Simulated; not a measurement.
## SnSe2 (model structure): what the settings do to the optical spectrum

How far do the settings move the optical read-outs of SnSe2 (model structure)? The cell was made here by substitution or stacking, whether or not such a phase is known.

Main program and level: unnamed code; DFT, PBE, plane-wave PAW, default files, scalar-relativistic, independent-particle optical response without local fields.

**1. Set-up**

The cell holds 3 atoms: 1 Sn and 2 Se. Cell: a = 3.369 Å, b = 3.369 Å, c = 29.639 Å, α = 90.0°, β = 90.0°, γ = 120.0°. All Ti replaced by Sn in a single layer of TiSe2. Vacuum lies along c. The height across the vacuum is the one that the program set for its solve, not the one typed.

**2. Relaxation**

The structure was built or cut out here, so it is relaxed before any spectrum is computed.

This step: DFT, PBE, plane-wave PAW, default files, scalar-relativistic, relaxation.

The input, input.yaml:

```yaml
crystal:
  lattice:
    - [3.368924, 0.0, 0.0]
    - [-1.684462, 2.91757377, 0.0]
    - [0.0, 0.0, 19.0644416]
  atoms:
    - { symbol: Sn, position: [0.33333333, 0.66666667, 0.5] }
    - { symbol: Se, position: [0.0, 0.0, 0.5765731] }
    - { symbol: Se, position: [0.66666667, 0.33333333, 0.4234269] }
  periodic: [true, true, false]
kpoints:
  mp_grid: { grid: [9, 9, 1] }
scf:
  occupations: { method: fermi_dirac, width: 0.05 }
hamiltonian:
  xc: pbe
  pseudopotentials: { kind: paw }
output:
  forces: true
  stress: true
relax:
  f_tol: 0.02
  max_steps: 50
  cell: {}
```

The run is started by

```sh
> dft run input.yaml --threads 4 --pin off --max-ram 8192MiB --backend cpu --events-out ev --progress --plain --runs-dir out
```

Numbers of over 12 decimals in the logs are rounded to 6 here.

The log of the run:

```text
[...]
F+E_penalty+E_count = -16963.38518681 eV   max|allowed force component| = 1.233e-2 eV/Å   (the final SCF, on the basis selected at the relaxed cell)
  cell:  # Å, volume = 384.3045 Å³
    - [3.869354, 0.0, 0]
    - [-1.934677, 3.350959, 0]
    - [0, 0, 29.639294]
  atoms:
    - { symbol: Sn, position: [0.333333, 0.666667, 0.321608] }
    - { symbol: Se, position: [-5.186588599962572e-18, 0, 0.375459] }
    - { symbol: Se, position: [0.666667, 0.333333, 0.267756] }
[key lines of the parts left out:]
SCF converged after 7 iterations
Free energy (F): -16963.385187 eV
Fermi energy:    -5.618179 eV
P = ½ c Tr σ = -0.0357 N/m
```

Run time: 21 s. Hardware: 4 threads of AMD EPYC 7R43, shared host; peak memory 0.79 GiB; 71 s of CPU time.

With the open boundary the program solves in a cell lengthened to 29.6 Å along the normal; volumes below are of that cell.

The steps of the relaxation:

| step | energy less that of the first step (eV) | largest force component (eV/Å) | volume (Å³) |
| --- | --- | --- | --- |
| 1 | 0.0000 | 5.2534 | 291.33 |
| 2 | -1.7176 | 1.1539 | 302.74 |
| 3 | -2.4598 | 0.6057 | 332.84 |
| 4 | -2.7827 | 0.1566 | 363.89 |
| 5 | -2.8232 | 0.0264 | 378.54 |
| 6 | -2.8246 | 0.0011 | 382.03 |
| 7* | -2.8369 | 0.0030 | 382.03 |
| 8 | -2.8373 | 0.0217 | 383.91 |
| 9 | -2.8373 | 0.0123 | 384.30 |
| 10* | -2.8374 | 0.0123 | 384.30 |

Relaxation steps marked * repeat the geometry before them on a plane-wave basis chosen anew for their cell, so energy and pressure can jump there.

The run keeps the 12 symmetry operations that it works with, so distortions that break them were not tested.

| cell as run | before | after | change |
| --- | --- | --- | --- |
| a (Å) | 3.369 | 3.869 | +14.9 % |
| b (Å) | 3.369 | 3.869 | +14.9 % |

The atoms that moved most (Å, along periodic axes as changes of fractional coordinates times the final cell, across vacuum about the mean position):

| atom | dx | dy | dz | length |
| --- | --- | --- | --- | --- |
| Se2 | 0.000 | 0.000 | 0.136 | 0.136 |
| Se3 | 0.000 | 0.000 | -0.136 | 0.136 |

Final coordinates:

```cif
data_structure
_symmetry_space_group_name_H-M 'P 1'
_symmetry_Int_Tables_number 1
_cell_length_a 3.8694
_cell_length_b 3.8694
_cell_length_c 29.6393
_cell_angle_alpha 90.000
_cell_angle_beta 90.000
_cell_angle_gamma 120.000
_cell_volume 384.30
loop_
_atom_site_label
_atom_site_type_symbol
_atom_site_fract_x
_atom_site_fract_y
_atom_site_fract_z
_atom_site_occupancy
Sn1 Sn 0.33333 0.66667 0.32161 1
Se2 Se 0.00000 0.00000 0.37546 1
Se3 Se 0.66667 0.33333 0.26776 1
```

The relaxation ends with a largest force component of 0.012 eV/Å.

**3. Spectrum**

With the density converged, the vertical transitions are summed over the zone.

This step: DFT, PBE, plane-wave PAW, default files, scalar-relativistic, independent-particle optical response without local fields.

The input, input.yaml:

```yaml
crystal:
  lattice:
    - [3.8693540895, 0.0, 0.0]
    - [-1.9346770448, 3.3509589378, 0.0]
    - [0.0, 0.0, 18.19]
  atoms:
    - { symbol: Sn, position: [0.3333333333, 0.6666666667, 0.5] }
    - { symbol: Se, position: [0.0, 0.0, 0.5877472583] }
    - { symbol: Se, position: [0.6666666667, 0.3333333333, 0.4122527417] }
kpoints:
  mp_grid: { grid: [8, 8, 1] }
scf:
  occupations: { method: fixed }
hamiltonian:
  xc: pbe
  pseudopotentials: { kind: paw }
output:
  optics:
    e_range: [0, 20]
    de: 0.05
    sigma: 0.1
    nscf_kmesh: { grid: [15, 15, 1] }
    bands: { spectra_wanted_up_to: 20 }
```

The log of the run:

```text
[...]
Crystal: 3 atoms, lattice volume = 235.852 Å³
Basis set: ecut = 420 eV, 4645 PW (Γ)
Bands: 28, of which v1, the nominal top of the filled ones, is band 23 counted from 1 (22 counted from 0)
[...]
k-points: 10 of 64
[...]
SCF 1 converged in 9 iterations: F = -16963.384309 eV  dr2 = 7.18e-12
[...]
SCF converged after 9 iterations
Free energy (F): -16963.384309 eV
[...]
Fermi energy:    -1.449985 eV
[...]
(head of the table of spectra)
# eps_inf(xx yy zz) = 4.679034 4.679034 3.402684
# eps_inf_bands = all
# eps_inf_summed_bands(xx yy zz) = 4.658416 4.658416 3.382031
# eps_inf_completed(xx yy zz) = 4.679034 4.679034 3.402684
# k_sum = mesh_cells
# eps2_relative_error = 0.0005
# eps_inf_relative_error = 0.0039
# f_sum_n_eff(xx yy zz) = 21.120564 21.120564 21.082270 of n_electrons = 46.000000
# f_sum_n_eff_momentum_only(xx yy zz) = 17.133955 17.133955 17.047670
# n_bands = 97
# n_bands_set_by = photon_energy
# valid_up_to_ev = 26.774202
# evaluated_top_ev = 76.600000
# all_electron_strengths = true
# band_completion = completed
# lanczos_steps = 5
# wanted_up_to_ev = 20.000000
# change_inside_cells = 0.0003 (estimated)
```

Elapsed: 36 s, on 4 threads; peak memory 1.4 GiB; 2.3 min of CPU time.

This step gave:

* static polarisability along x: 5.325 Å
* onset (0.5 % absorbance, or the direct gap if higher): 1.358 eV
* strongest absorbance peak: 4.442 eV
* peak absorbance: 24.20 %
* least direct gap on the mesh: 1.116 eV
* bands summed: 97
* spectra valid up to: 26.77 eV
* program's estimate of the k-sum error in Im epsilon: 0.05 %
* electrons in the f-sum: 21.12

The absorbance of the free sheet, E ∥ x or y has structure finer than the step of the table below, so its rows give means over 0.5 eV, whole bins alone (the curve runs from 0 to 20 eV). Peaks (eV: height): 3.30: 21.6, 4.45: 24.2, 5.65: 16.9, 6.05: 17.2, 8.40: 13.1.

Table of absorbance of the free sheet, E ∥ x or y by photon energy; means over each step:

| photon energy (eV) | absorbance of the free sheet, E ∥ x or y (%) |
| --- | --- |
| 0.5 | 0 |
| 1.0 | 0.0660 |
| 1.5 | 0.898 |
| 2.0 | 3.32 |
| 2.5 | 5.35 |
| 3.0 | 12.6 |
| 3.5 | 14.3 |
| 4.0 | 13.0 |
| 4.5 | 19.7 |
| 5.0 | 14.6 |
| 5.5 | 13.6 |
| 6.0 | 14.9 |
| 6.5 | 9.34 |
| 7.0 | 5.78 |
| 7.5 | 4.87 |
| 8.0 | 8.77 |
| 8.5 | 12.0 |
| 9.0 | 8.12 |
| 9.5 | 6.57 |
| 10.0 | 4.72 |
| 10.5 | 4.37 |
| 11.0 | 5.90 |
| 11.5 | 5.04 |
| 12.0 | 4.19 |
| 12.5 | 4.05 |
| 13.0 | 3.62 |
| 13.5 | 3.70 |
| 14.0 | 2.90 |
| 14.5 | 2.62 |
| 15.0 | 2.62 |
| 15.5 | 1.97 |
| 16.0 | 1.60 |
| 16.5 | 1.65 |
| 17.0 | 2.10 |
| 17.5 | 1.56 |
| 18.0 | 1.52 |
| 18.5 | 1.30 |
| 19.0 | 1.17 |
| 19.5 | 1.42 |

**4. Scissors of 0.5 eV**

A scissors shift moves all empty bands up rigidly, as a cheap stand-in for the quasiparticle correction.

Edit input.yaml of step 3 so:

```diff
@@ -21,2 +21,3 @@
     sigma: 0.1
+    scissors: 0.5
     nscf_kmesh: { grid: [15, 15, 1] }
```

The log of the run:

```text
[...]
Crystal: 3 atoms, lattice volume = 235.852 Å³
Basis set: ecut = 420 eV, 4645 PW (Γ)
Bands: 28, of which v1, the nominal top of the filled ones, is band 23 counted from 1 (22 counted from 0)
[...]
k-points: 10 of 64
[...]
SCF 1 converged in 9 iterations: F = -16963.384309 eV  dr2 = 7.18e-12
[...]
SCF converged after 9 iterations
Free energy (F): -16963.384309 eV
[...]
Fermi energy:    -1.449985 eV
[...]
(head of the table of spectra)
# eps_inf(xx yy zz) = 4.233345 4.233345 3.188100
# eps_inf_bands = all
# eps_inf_summed_bands(xx yy zz) = 4.211986 4.211986 3.166686
# eps_inf_completed(xx yy zz) = 4.233345 4.233345 3.188100
# k_sum = mesh_cells
# eps2_relative_error = 0.0005
# eps_inf_relative_error = 0.0039
# f_sum_n_eff(xx yy zz) = 20.810293 20.810293 20.752597 of n_electrons = 46.000000
# f_sum_n_eff_momentum_only(xx yy zz) = 17.042311 17.042311 16.963957
# n_bands = 94
# n_bands_set_by = photon_energy
# valid_up_to_ev = 26.510145
# evaluated_top_ev = 76.650000
# all_electron_strengths = true
# band_completion = completed
# lanczos_steps = 5
# wanted_up_to_ev = 20.000000
# change_inside_cells = 0.0004 (estimated)
```

The job ended after 36 s (4 threads; peak memory 1.4 GiB; 2.3 min of CPU time).

Read-outs, printed or worked out from the files:

| Quantity | Value |
| --- | --- |
| static polarisability along x | 4.680 Å |
| onset (0.5 % absorbance, or the direct gap if higher) | 1.766 eV |
| strongest absorbance peak | 4.942 eV |
| peak absorbance | 26.09 % |
| least direct gap on the mesh | 1.616 eV |
| bands summed | 94 |
| spectra valid up to | 26.51 eV |
| electrons in the f-sum | 20.81 |

The absorbance of the free sheet has structure finer than the step of the table below, so its rows give means over 1 eV, whole bins alone (the curve runs from 0 to 20 eV). Peaks (eV: height): base run 3.3: 21.6, 4.5: 24.2, 5.7: 16.9, 6.0: 17.2, 8.4: 13.1; scissors of 0.5 eV 3.8: 24.0, 5.0: 26.1, 6.2: 18.1, 6.5: 18.3, 8.9: 13.8.

The runs together. The absorbance of the free sheet by photon energy; means over each step:

| photon energy (eV) | base run (%) | scissors of 0.5 eV (%) |
| --- | --- | --- |
| 1 | 0.169 | 3.2e-4 |
| 2 | 3.27 | 1.38 |
| 3 | 12.0 | 6.92 |
| 4 | 14.5 | 16.3 |
| 5 | 14.9 | 18.4 |
| 6 | 14.3 | 14.9 |
| 7 | 5.82 | 10.6 |
| 8 | 8.75 | 5.85 |
| 9 | 8.65 | 11.4 |
| 10 | 4.83 | 6.81 |
| 11 | 5.53 | 5.03 |
| 12 | 4.26 | 5.19 |
| 13 | 3.80 | 4.13 |
| 14 | 2.91 | 3.61 |
| 15 | 2.51 | 2.77 |
| 16 | 1.65 | 2.12 |
| 17 | 1.88 | 1.78 |
| 18 | 1.47 | 1.73 |
| 19 | 1.25 | 1.33 |

The static polarisability goes from 5.33 to 4.68 Å, the least direct gap goes from 1.12 to 1.62 eV, the onset goes from 1.36 to 1.77 eV and the strongest peak goes from 4.44 to 4.94 eV, at about the same cost.

**5. Settings drawn wide**

Against step 3, at the same geometry, the search for a lower state changes.

A run with unusual but legal settings.

Edit input.yaml of step 4 so:

```diff
@@ -13,2 +13,3 @@
   occupations: { method: fixed }
+  lower_state_search: standard
 hamiltonian:
@@ -21,3 +22,2 @@
     sigma: 0.1
-    scissors: 0.5
     nscf_kmesh: { grid: [15, 15, 1] }
```

The log of the run:

```text
[...]
Crystal: 3 atoms, lattice volume = 235.852 Å³
Basis set: ecut = 420 eV, 4645 PW (Γ)
Bands: 28, of which v1, the nominal top of the filled ones, is band 23 counted from 1 (22 counted from 0)
[...]
k-points: 10 of 64
[...]
SCF 1 converged in 9 iterations: F = -16963.384309 eV  dr2 = 7.18e-12
[...]
SCF converged after 9 iterations
Free energy (F): -16963.384309 eV
[...]
Fermi energy:    -1.449985 eV
[...]
(head of the table of spectra)
# eps_inf(xx yy zz) = 4.679034 4.679034 3.402684
# eps_inf_bands = all
# eps_inf_summed_bands(xx yy zz) = 4.658416 4.658416 3.382031
# eps_inf_completed(xx yy zz) = 4.679034 4.679034 3.402684
# k_sum = mesh_cells
# eps2_relative_error = 0.0005
# eps_inf_relative_error = 0.0039
# f_sum_n_eff(xx yy zz) = 21.120564 21.120564 21.082270 of n_electrons = 46.000000
# f_sum_n_eff_momentum_only(xx yy zz) = 17.133955 17.133955 17.047670
# n_bands = 97
# n_bands_set_by = photon_energy
# valid_up_to_ev = 26.774202
# evaluated_top_ev = 76.600000
# all_electron_strengths = true
# band_completion = completed
# lanczos_steps = 5
# wanted_up_to_ev = 20.000000
# change_inside_cells = 0.0003 (estimated)
```

Run time: 36 s. Hardware: 4 threads; peak memory 1.4 GiB.

Read-outs, printed or worked out from the files:

```
static polarisability along x                         : 5.325 Å
onset (0.5 % absorbance, or the direct gap if higher) : 1.358 eV
strongest absorbance peak                             : 4.442 eV
peak absorbance                                       : 24.20 %
least direct gap on the mesh                          : 1.116 eV
bands summed                                          : 97
spectra valid up to                                   : 26.77 eV
electrons in the f-sum                                : 21.12
```

The absorbance of the free sheet has structure finer than the step of the table below, so its rows give means over 0.5 eV, whole bins alone (the curve runs from 0 to 20 eV). Peaks (eV: height): base run 3.30: 21.6, 4.45: 24.2, 5.65: 16.9, 6.05: 17.2, 8.40: 13.1; settings drawn wide 3.30: 21.6, 4.45: 24.2, 5.65: 16.9, 6.05: 17.2, 8.40: 13.1.

The runs together. Table of absorbance of the free sheet by photon energy; means over each step:

| photon energy (eV) | base run (%) | settings drawn wide (%) |
| --- | --- | --- |
| 0.5 | 0 | 0 |
| 1.0 | 0.0660 | 0.0660 |
| 1.5 | 0.898 | 0.898 |
| 2.0 | 3.32 | 3.32 |
| 2.5 | 5.35 | 5.35 |
| 3.0 | 12.6 | 12.6 |
| 3.5 | 14.3 | 14.3 |
| 4.0 | 13.0 | 13.0 |
| 4.5 | 19.7 | 19.7 |
| 5.0 | 14.6 | 14.6 |
| 5.5 | 13.6 | 13.6 |
| 6.0 | 14.9 | 14.9 |
| 6.5 | 9.34 | 9.34 |
| 7.0 | 5.78 | 5.78 |
| 7.5 | 4.87 | 4.87 |
| 8.0 | 8.77 | 8.77 |
| 8.5 | 12.0 | 12.0 |
| 9.0 | 8.12 | 8.12 |
| 9.5 | 6.57 | 6.57 |
| 10.0 | 4.72 | 4.72 |
| 10.5 | 4.37 | 4.37 |
| 11.0 | 5.90 | 5.90 |
| 11.5 | 5.04 | 5.04 |
| 12.0 | 4.19 | 4.19 |
| 12.5 | 4.05 | 4.05 |
| 13.0 | 3.62 | 3.62 |
| 13.5 | 3.70 | 3.70 |
| 14.0 | 2.90 | 2.90 |
| 14.5 | 2.62 | 2.62 |
| 15.0 | 2.62 | 2.62 |
| 15.5 | 1.97 | 1.97 |
| 16.0 | 1.60 | 1.60 |
| 16.5 | 1.65 | 1.65 |
| 17.0 | 2.10 | 2.10 |
| 17.5 | 1.56 | 1.56 |
| 18.0 | 1.52 | 1.52 |
| 18.5 | 1.30 | 1.30 |
| 19.0 | 1.17 | 1.17 |
| 19.5 | 1.42 | 1.42 |

The static polarisability stays at 5.33 Å, the least direct gap stays at 1.12 eV, the onset stays at 1.36 eV and the strongest peak stays at 4.44 eV, at about the same cost.

**6. A changed input**

In this try the input is made faulty on purpose, to show what that does.

Edit input.yaml of step 5 so:

```diff
@@ -13,3 +13,3 @@
   occupations: { method: fixed }
-  lower_state_search: standard
+  max_iter: 60
 hamiltonian:
@@ -24 +24,2 @@
     bands: { spectra_wanted_up_to: 20 }
+    scheme: cold
```

The log of the run:

```text
Error: YAML parse error: error: line 25 column 13: output.optics.scheme: cold is refused: its kernel is skewed, so a line and its antiresonant partner do not cancel as a pair of levels closes, which can overweight such pairs tenfold and more. Type one of fermi_dirac, gaussian, methfessel_paxton (the default is gaussian). cold is still served as scf.occupations.method
  --> <input>:25:13
   |
23 |     nscf_kmesh: { grid: [15, 15, 1] }
24 |     bands: { spectra_wanted_up_to: 20 }
25 |     scheme: cold
```

Run time: 0.04 s. Hardware: 4 threads; peak memory 0.028 GiB.

The run ended with an error.

The fault put into the input: cold smearing asked as the line shape (output.optics.scheme = "cold").

The base run's input doesn't have this fault.

**7. Sum at the mesh points, 14×14×1**

How good is the plain sum over mesh points?

Edit input.yaml of step 6 so:

```diff
@@ -13,3 +13,2 @@
   occupations: { method: fixed }
-  max_iter: 60
 hamiltonian:
@@ -22,4 +21,4 @@
     sigma: 0.1
-    nscf_kmesh: { grid: [15, 15, 1] }
+    nscf_kmesh: { grid: [14, 14, 1] }
+    kdotp_interpolation: "off"
     bands: { spectra_wanted_up_to: 20 }
-    scheme: cold
```

The log of the run:

```text
[...]
Crystal: 3 atoms, lattice volume = 235.852 Å³
Basis set: ecut = 420 eV, 4645 PW (Γ)
Bands: 28, of which v1, the nominal top of the filled ones, is band 23 counted from 1 (22 counted from 0)
[...]
k-points: 10 of 64
[...]
SCF 1 converged in 9 iterations: F = -16963.384309 eV  dr2 = 7.18e-12
[...]
SCF converged after 9 iterations
Free energy (F): -16963.384309 eV
[...]
Fermi energy:    -1.449985 eV
[...]
(head of the table of spectra)
# eps_inf(xx yy zz) = 4.689454 4.689454 3.402736
# eps_inf_bands = all
# eps_inf_summed_bands(xx yy zz) = 4.668843 4.668843 3.382091
# eps_inf_completed(xx yy zz) = 4.689454 4.689454 3.402736
# k_sum = mesh_points (output.optics.kdotp_interpolation: off)
# eps_inf_relative_error = 0.0036
# f_sum_n_eff(xx yy zz) = 21.128727 21.128727 21.083880 of n_electrons = 46.000000
# f_sum_n_eff_momentum_only(xx yy zz) = 17.134198 17.134198 17.051067
# n_bands = 97
# n_bands_set_by = photon_energy
# valid_up_to_ev = 26.774202
# evaluated_top_ev = 76.300000
# all_electron_strengths = true
# band_completion = completed
# lanczos_steps = 5
# wanted_up_to_ev = 20.000000
```

Elapsed: 14 s, on 4 threads; peak memory 0.88 GiB; 52 s of CPU time.

Numbers from this step:

| Quantity | Value |
| --- | --- |
| static polarisability along x | 5.341 Å |
| least direct gap on the mesh | 1.101 eV |
| electrons in the f-sum | 21.13 |

The sum runs over mesh points 0.13 Å⁻¹ apart with no interpolation, so peaks are partly noise of the mesh and static values carry its error.

(Continued in part 2 of 2.)

[Logs are printed without paths, hosts, clocks, repeated set-up lines and the standing remarks that a program may print on its own settings, such as how far it seeks lower states.]

[Hosts, paths, dates, database ids (printed as entryN), source tags and the programs' standing remarks are cut or masked in the printed files.]
